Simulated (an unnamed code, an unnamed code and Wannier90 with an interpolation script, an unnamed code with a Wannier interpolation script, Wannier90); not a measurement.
Related calculations, starting from BN (Qingsongite).

```xyz
2
Lattice="-1.2781 -1.8075 1.2781 1.2781 -1.8075 1.2781 0.0000 0.0000 2.5562" Properties=species:S:1:pos:R:3 pbc="T T T"
B     0.0000    0.0000    0.0000
N     0.0000   -2.7112    3.8343
```

Geometry: measured cell, biaxial strain, ions relaxed with LDA. The runs that relaxed it are not among those shown. PAW set soft_2, made with PBE.

Wannier-interpolated G0W0 bands on LDA under biaxial strain in the (110) plane (8×8×8 mesh, 49 empty bands, screening to 150 eV); levels count from the valence top. The strain is equal on all axes where it is called hydrostatic, and the count of bands follows a fixed energy. Program: unnamed code.

```csv
run,strain (%),1-fold less 2-fold valleys (eV)
-2 %,-2,-0.264
-1 %,-1,-0.118
-0.5 %,-0.5,-0.056
+0 %,0,0.000
+0.5 %,0.5,0.049
+2 %,2,0.163
```

Q: Fit the values against the strain by a straight line and predict the withheld run, +1 % (strain = 1). How good is the prediction?

Least squares: the means are x = -0.1667 and y = -0.038 eV; Σ(x − x̄)(y − ȳ) = 0.9868 and Σ(x − x̄)² = 9.333, so the slope is 0.1057.

1-fold less 2-fold valleys: -0.020 +0.1057 x eV, with an r.m.s. residual of 0.022 eV. It predicts 0.086 eV; the run gave 0.092 eV, a miss of +0.006 eV, 1 % of the range of the series. The miss is well under the scatter of the fit, which is partly luck.

With all rows in place the slope between neighbours lies between +0.071 and +0.146, so the series is no line and its intercept is not to be trusted.

The valleys part by 106 meV per % of in-plane strain; unlike the gap, this difference passes smoothly through zero strain.

Limits: not at the basis limit.

Measured cost of this study's runs, whether or not they are used above (LDA, BN, 2 atoms, k-mesh 8×8×8), on shared hosts:

| program | run | cutoff | empty bands | screening cutoff | frequencies | hardware | runs | wall time |
| --- | --- | --- | --- | --- | --- | --- | --- | --- |
| unnamed code | SCF and bands | 420 eV | – | – | – | 8 threads of AMD EPYC 7B13 (Zen 3) | 7 | 0.52 to 0.94 s each |
| unnamed code | SCF and Wannier overlaps | 420 eV | – | – | – | 8 threads of AMD EPYC 7B13 (Zen 3) | 7 | 0.6 to 1.1 s each |
| unnamed code | G0W0 | 420 eV | 49 | 150 eV | contour deformation | 8 threads of AMD EPYC 7B13 (Zen 3) | 2 | 12 to 60 s each |
| unnamed code | G0W0 | 420 eV | 50 | 150 eV | contour deformation | 8 threads of AMD EPYC 7B13 (Zen 3) | 1 | 57 s |
| unnamed code | G0W0 | 420 eV | 48 | 150 eV | contour deformation | 8 threads of AMD EPYC 7B13 (Zen 3) | 2 | 54 to 55 s each |
| unnamed code | G0W0 | 420 eV | 51 | 150 eV | contour deformation | 8 threads of AMD EPYC 7B13 (Zen 3) | 1 | 59 s |
| unnamed code | G0W0 | 420 eV | 47 | 150 eV | contour deformation | 8 threads of AMD EPYC 7B13 (Zen 3) | 1 | 52 s |

Each time is that of one step. Some steps read the files of earlier runs, which need not all be listed here.

[Paths, hosts, dates, memory and timing lines, banners, echoed tables and standing remarks are left out of the program output.]

[Logs are printed without paths, hosts, clocks, repeated set-up lines and the standing remarks that a program may print on its own settings, such as how far it seeks lower states.]

[Runs of the session that timed out or met a known fault of the program may be left out.]

[Hosts, paths, dates, database ids (printed as entryN), source tags and the programs' standing remarks are cut or masked in the printed files.]
